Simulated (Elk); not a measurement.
**Optical spectrum of TlBr, level by level**

How far do the settings move the optical read-outs of TlBr?

Method: DFT, PBE, all-electron APW+lo, Dirac cores, scalar-relativistic bands, independent-particle optical response without local fields, in Elk 11.2.3 (patched build).

**1. The starting structure**

Symmetry: Pm-3m, No. 221, cubic system. The conventional cell has a = 3.980 Å, b = 3.980 Å, c = 3.980 Å, α = 90.00°, β = 90.00°, γ = 90.00°. Nearest to Tl lie 8 Br at 3.45 Å. Nearest to Br lie 8 Tl at 3.45 Å. Farther neighbours and most contacts between anions are not listed.

**2. Ground state**

First the ground state: is it a metal or has it a gap?

This step: DFT, PBE, all-electron APW+lo, Dirac cores, scalar-relativistic bands, ground state (Elk 11.2.3 (patched build)).

Input file elk.in:

```
tasks
  0
  120

xctype
  20

nempty
  14

lorbcnd
  .true.

rgkmax
  7.0

swidth
  0.0018375

maxscl
  100

epsengy
  1e-05

sppath
  './'

avec
  7.521109976011 0.000000000000 0.000000000000
  0.000000000000 7.521109976011 0.000000000000
  0.000000000000 0.000000000000 7.521109976011

atoms
  2
  'Tl.in'
  1
  0.000000000000 0.000000000000 0.000000000000   0.000 0.000 0.000
  'Br.in'
  1
  0.500000000000 0.500000000000 0.500000000000   0.000 0.000 0.000

ngridk
  9 9 9
```

Command:

```sh
$ OMP_NUM_THREADS=4 elk
```

Numbers of over 12 decimals in the logs are rounded to 6 here.

Output:

```text
┌─────────────────────────┐
│ Elk code version 11.2.3 │
└─────────────────────────┘

All units are atomic (Hartree, Bohr, etc.)

┌─────────────────────────────────────────────────┐
│ Ground-state run starting from atomic densities │
└─────────────────────────────────────────────────┘

Lattice vectors :
   7.521109976       0.000000000       0.000000000
   0.000000000       7.521109976       0.000000000
   0.000000000       0.000000000       7.521109976

Reciprocal lattice vectors :
  0.8354066524       0.000000000       0.000000000
[...]
Charges :
 core                        :    80.00000000
 valence                     :    36.00000000
 interstitial                :    3.154249737
 muffin-tins (core leakage)
  species : 1 (Tl)
   atom 1                    :    79.38648941     (  0.3634569512E-04)
  species : 2 (Br)
   atom 1                    :    33.45926085     (  0.2283960275E-04)
 total in muffin-tins        :    112.8457503
 total calculated charge     :    116.0000259
 total charge                :    116.0000000
 error                       :   0.2586833202E-04

┌──────────────────────────────┐
│ Self-consistent loop stopped │
└──────────────────────────────┘

Wrote STATE.OUT
[key lines of the parts left out:]
total energy                :     -22895.272690432
```

Run time: 11 s. Hardware: 4 threads of Arm Neoverse V2, shared host; peak memory 0.12 GiB; 33 s of CPU time.

Numbers from this step:

```
total energy           : -22895 Ha
Fermi energy           : 3.054 eV
DOS at the Fermi level : 2.05e-9 states/eV/cell
gap on the k-mesh      : 2.134 eV
direct gap on the mesh : 2.134 eV
```

There is a gap, 2.13 eV on this mesh (points off the mesh can give less), so no carriers' term is needed.

**3. Independent particles**

With the density converged, the vertical transitions are summed over the zone.

This step: DFT, PBE, all-electron APW+lo, Dirac cores, scalar-relativistic bands, independent-particle optical response without local fields (Elk 11.2.3 (patched build)).

elk.in, as its differences from that of step 2:

```diff
@@ -1,4 +1,6 @@
 tasks
-  0
-  120
+  121
+
+optcomp
+  1 1
 
@@ -17,9 +19,7 @@
 swidth
-  0.0018375
+  0.0036749
 
-maxscl
-  100
-
-epsengy
-  1e-05
+wplot
+  400 100 0
+  0.0 0.80849
```

Command:

```sh
$ OMP_NUM_THREADS=4 elk
```

Output:

```text
┌─────────────────────────────────┐
│ Elk code version 11.2.3 started │
└─────────────────────────────────┘

Info(readinput): the functional depends on the density's gradient
 muffin-tin radial points multiplied by    2.00000
 (not where nrmtscf is given)

┌────────────────────┐
│ Current task : 121 │
└────────────────────┘

Info(dielectric):
 dielectric tensor written to EPSILON_ij.OUT
 optical conductivity written to SIGMA_ij.OUT
 for components
  i = 1, j = 1

┌──────────────────┐
│ Elk code stopped │
└──────────────────┘
```

Wall time 1.6 s (4 threads); peak memory 0.04 GiB; 6.6 s of CPU time.

This step gave:

| Item | Value |
| --- | --- |
| electronic dielectric constant ε∞, mean over x, y and z (by symmetry where fewer were run) | 6.480 |
| main peak of Im epsilon, first axis | 4.801 eV |
| centre of weight of the strongest loss peak in the window | 18.34 eV |

The Im ε, E ∥ x has structure finer than the step of the table below, so its rows give means over 1 eV, whole bins alone (the curve runs from 0 to 21.9 eV). Peaks (eV: height): 4.8: 15.1, 5.4: 9.62, 6.6: 5.36, 8.4: 3.79.

Values under the direct gap are tails of Lorentzian lines. Table of Im ε, E ∥ x by photon energy; means over each step:

```csv
photon energy (eV),"Im ε, E ∥ x"
1,0.0641
2,0.505
3,2.82
4,7.38
5,10.9
6,5.71
7,4.03
8,2.29
9,2.78
10,2.30
11,1.34
12,1.37
13,1.57
14,1.46
15,1.23
16,1.21
17,0.613
18,0.486
19,0.473
20,0.313
21,0.329
```

**4. RPA with local fields**

The induced potential is part of this response.

This step: DFT, PBE, all-electron APW+lo, Dirac cores, scalar-relativistic bands, RPA, optical limit (Elk 11.2.3 (patched build)).

elk.in, as its differences from that of step 3:

```diff
@@ -1,3 +1,9 @@
 tasks
-  121
+  320
+
+fxctype
+  1
+
+gmaxrf
+  2.2
```

Command:

```sh
$ OMP_NUM_THREADS=4 elk
```

Output:

```text
┌─────────────────────────────────┐
│ Elk code version 11.2.3 started │
└─────────────────────────────────┘

Info(readinput): the functional depends on the density's gradient
 muffin-tin radial points multiplied by    2.00000
 (not where nrmtscf is given)

┌────────────────────┐
│ Current task : 320 │
└────────────────────┘

Info(tddftlr):
 Dielectric tensor written to EPSILON_TDDFT_ij.OUT
 Inverse written to EPSINV_TDDFT_ij.OUT
 Macroscopic part written to EPSM_TDDFT_ij.OUT
 for components
  i = 1, j = 1

 Faraday angle parameters Δδ and Δβ written to FARADAY.OUT
 MOKE Kerr angle written to KERR_TDDFT.OUT
 Magnetic linear dichroism (MLD) spectrum written to MLD.OUT

 Note that the q-vector is zero and therefore the head of the
 tensor is a 3 × 3 matrix and the wings are 3 × ngrf matrices

┌──────────────────┐
│ Elk code stopped │
└──────────────────┘
```

It took 8.4 min on 4 threads; peak memory 0.2 GiB; 32 min of CPU time.

Read-outs, printed or worked out from the files:

- electronic dielectric constant ε∞, mean over x, y and z (by symmetry where fewer were run): 5.577
- main peak of Im epsilon, first axis: 4.849 eV
- centre of weight of the strongest loss peak in the window: 17.42 eV

The runs together. The Im ε by photon energy; read off at these points:

```csv
photon energy (eV),base run,RPA with local fields
0.0,0,-
1.0,0.0600,0.0508
2.0,0.485,0.424
3.0,2.24,1.96
4.0,7.59,6.14
4.8,15.0,11.9
5.0,12.0,10.3
5.4,8.74,6.97
6.0,5.31,4.16
6.6,5.36,4.38
7.0,3.93,3.21
8.0,1.84,1.08
8.4,3.68,1.76
9.0,2.63,1.83
10.0,2.66,1.98
11.0,1.42,1.08
12.0,1.27,0.908
13.0,1.30,0.918
14.0,1.24,1.25
15.0,1.11,0.939
16.0,1.22,1.01
17.0,0.562,0.552
18.0,0.488,0.411
19.0,0.461,0.455
20.0,0.275,0.450
21.0,0.305,0.427
```

ε∞ goes from 6.48 to 5.58, the main peak goes from 4.80 to 4.85 eV and the centre of weight of the strongest loss peak goes from 18.3 to 17.4 eV, at 42 times the base run's time with the bands' step included (this step alone took 8.4 min, against 1.6 s).

**5. ALDA kernel**

ALDA on top of RPA lets exchange and correlation respond too.

This step: DFT, PBE, all-electron APW+lo, Dirac cores, scalar-relativistic bands, linear-response TDDFT with the ALDA kernel, optical limit (Elk 11.2.3 (patched build)).

elk.in, as its differences from that of step 4:

```diff
@@ -4,3 +4,3 @@
 fxctype
-  1
+  3
```

Command:

```sh
$ OMP_NUM_THREADS=4 elk
```

Output:

```text
┌─────────────────────────────────┐
│ Elk code version 11.2.3 started │
└─────────────────────────────────┘

Info(readinput): the functional depends on the density's gradient
 muffin-tin radial points multiplied by    2.00000
 (not where nrmtscf is given)

┌────────────────────┐
│ Current task : 320 │
└────────────────────┘

Info(tddftlr):
 Dielectric tensor written to EPSILON_TDDFT_ij.OUT
 Inverse written to EPSINV_TDDFT_ij.OUT
 Macroscopic part written to EPSM_TDDFT_ij.OUT
 for components
  i = 1, j = 1

 Faraday angle parameters Δδ and Δβ written to FARADAY.OUT
 MOKE Kerr angle written to KERR_TDDFT.OUT
 Magnetic linear dichroism (MLD) spectrum written to MLD.OUT

 Note that the q-vector is zero and therefore the head of the
 tensor is a 3 × 3 matrix and the wings are 3 × ngrf matrices

┌──────────────────┐
│ Elk code stopped │
└──────────────────┘
```

Elapsed: 8 min, on 4 threads; peak memory 0.2 GiB.

Numbers from this step:

| Item | Value |
| --- | --- |
| electronic dielectric constant ε∞, mean over x, y and z (by symmetry where fewer were run) | 5.924 |
| main peak of Im epsilon, first axis | 4.802 eV |
| centre of weight of the strongest loss peak in the window | 17.21 eV |

The Im ε has structure finer than the step of the table below, so its rows give means over 1 eV, whole bins alone (the curve runs from 0.0550 to 21.9 eV). Peaks (eV: height): RPA with local fields 4.8: 12.0, 5.5: 7.79, 9.6: 2.54; ALDA kernel 4.8: 13.1, 5.4: 7.96, 9.5: 3.1.

The runs together. Im ε against photon energy; means over each step:

```csv
photon energy (eV),RPA with local fields,ALDA kernel
1,0.0544,0.0601
2,0.442,0.488
3,2.48,2.80
4,6.08,6.97
5,8.93,9.45
6,4.87,4.87
7,3.45,3.44
8,1.49,1.63
9,1.95,2.39
10,1.97,2.05
11,1.08,1.09
12,1.05,1.07
13,1.01,1.16
14,1.23,1.32
15,1.04,1.09
16,1.13,1.12
17,0.713,0.579
18,0.441,0.430
19,0.441,0.463
20,0.434,0.437
21,0.450,0.433
```

Against “RPA with local fields”: ε∞ goes from 5.58 to 5.92, the main peak goes from 4.85 to 4.80 eV and the centre of weight of the strongest loss peak goes from 17.4 to 17.2 eV, at about the same cost with the bands' step included (this step alone took 8 min, against 8.4 min).

**6. The ladder**

Times include the step that made the bands; memory is that of the last step alone.

Times are for 4 threads of Arm Neoverse V2, shared host. The series side by side:

```csv
no.,run,"electronic dielectric constant ε∞, mean over x, y and z (by symmetry where fewer were run)",centre of weight of the strongest loss peak in the window (eV),"main peak of Im epsilon, first axis (eV)",time,memory (GiB)
1,independent particles,6.480,18.34,4.801,12 s,0.04
2,RPA with local fields,5.577,17.42,4.849,8.5 min,0.2
3,ALDA kernel,5.924,17.21,4.802,8.2 min,0.2
```

**7. What came out**

| Quantity | Value |
| --- | --- |
| electronic dielectric constant ε∞, mean over x, y and z (by symmetry where fewer were run) (independent particles) | 6.48 |
| main peak of Im epsilon, first axis | 4.80 eV |
| centre of weight of the strongest loss peak in the window, first axis | 18.3 eV |

What this shows: ε∞ moves most in “RPA with local fields” (-14 %) and “ALDA kernel, local fields included” (-9 %). On the mesh the gap is 2.13 eV and the least direct gap 2.13 eV. Across the runs of step 6 the electronic dielectric constant ε∞, mean over x, y and z (by symmetry where fewer were run) runs from 5.58 (RPA with local fields) to 6.48 (independent particles), while the wall time spans a factor of 42. In the base spectrum excitons and phonon-assisted transitions are missing, and so are local fields; PBE gaps are as a rule too small, which pulls the onset down and ε∞ up, while the missing spin-orbit coupling works the other way with such heavy atoms. Spin-orbit coupling is left out although heavy atoms are present. The sum runs over mesh points, so small or evenly spaced maxima can still be ripples of the mesh.

[Machine, clock and banner lines and Python warnings are left out of the logs.]

[Logs are printed without paths, hosts, clocks, repeated set-up lines and the standing remarks that a program may print on its own settings, such as how far it seeks lower states.]

[Hosts, paths, dates, database ids (printed as entryN), source tags and the programs' standing remarks are cut or masked in the printed files.]
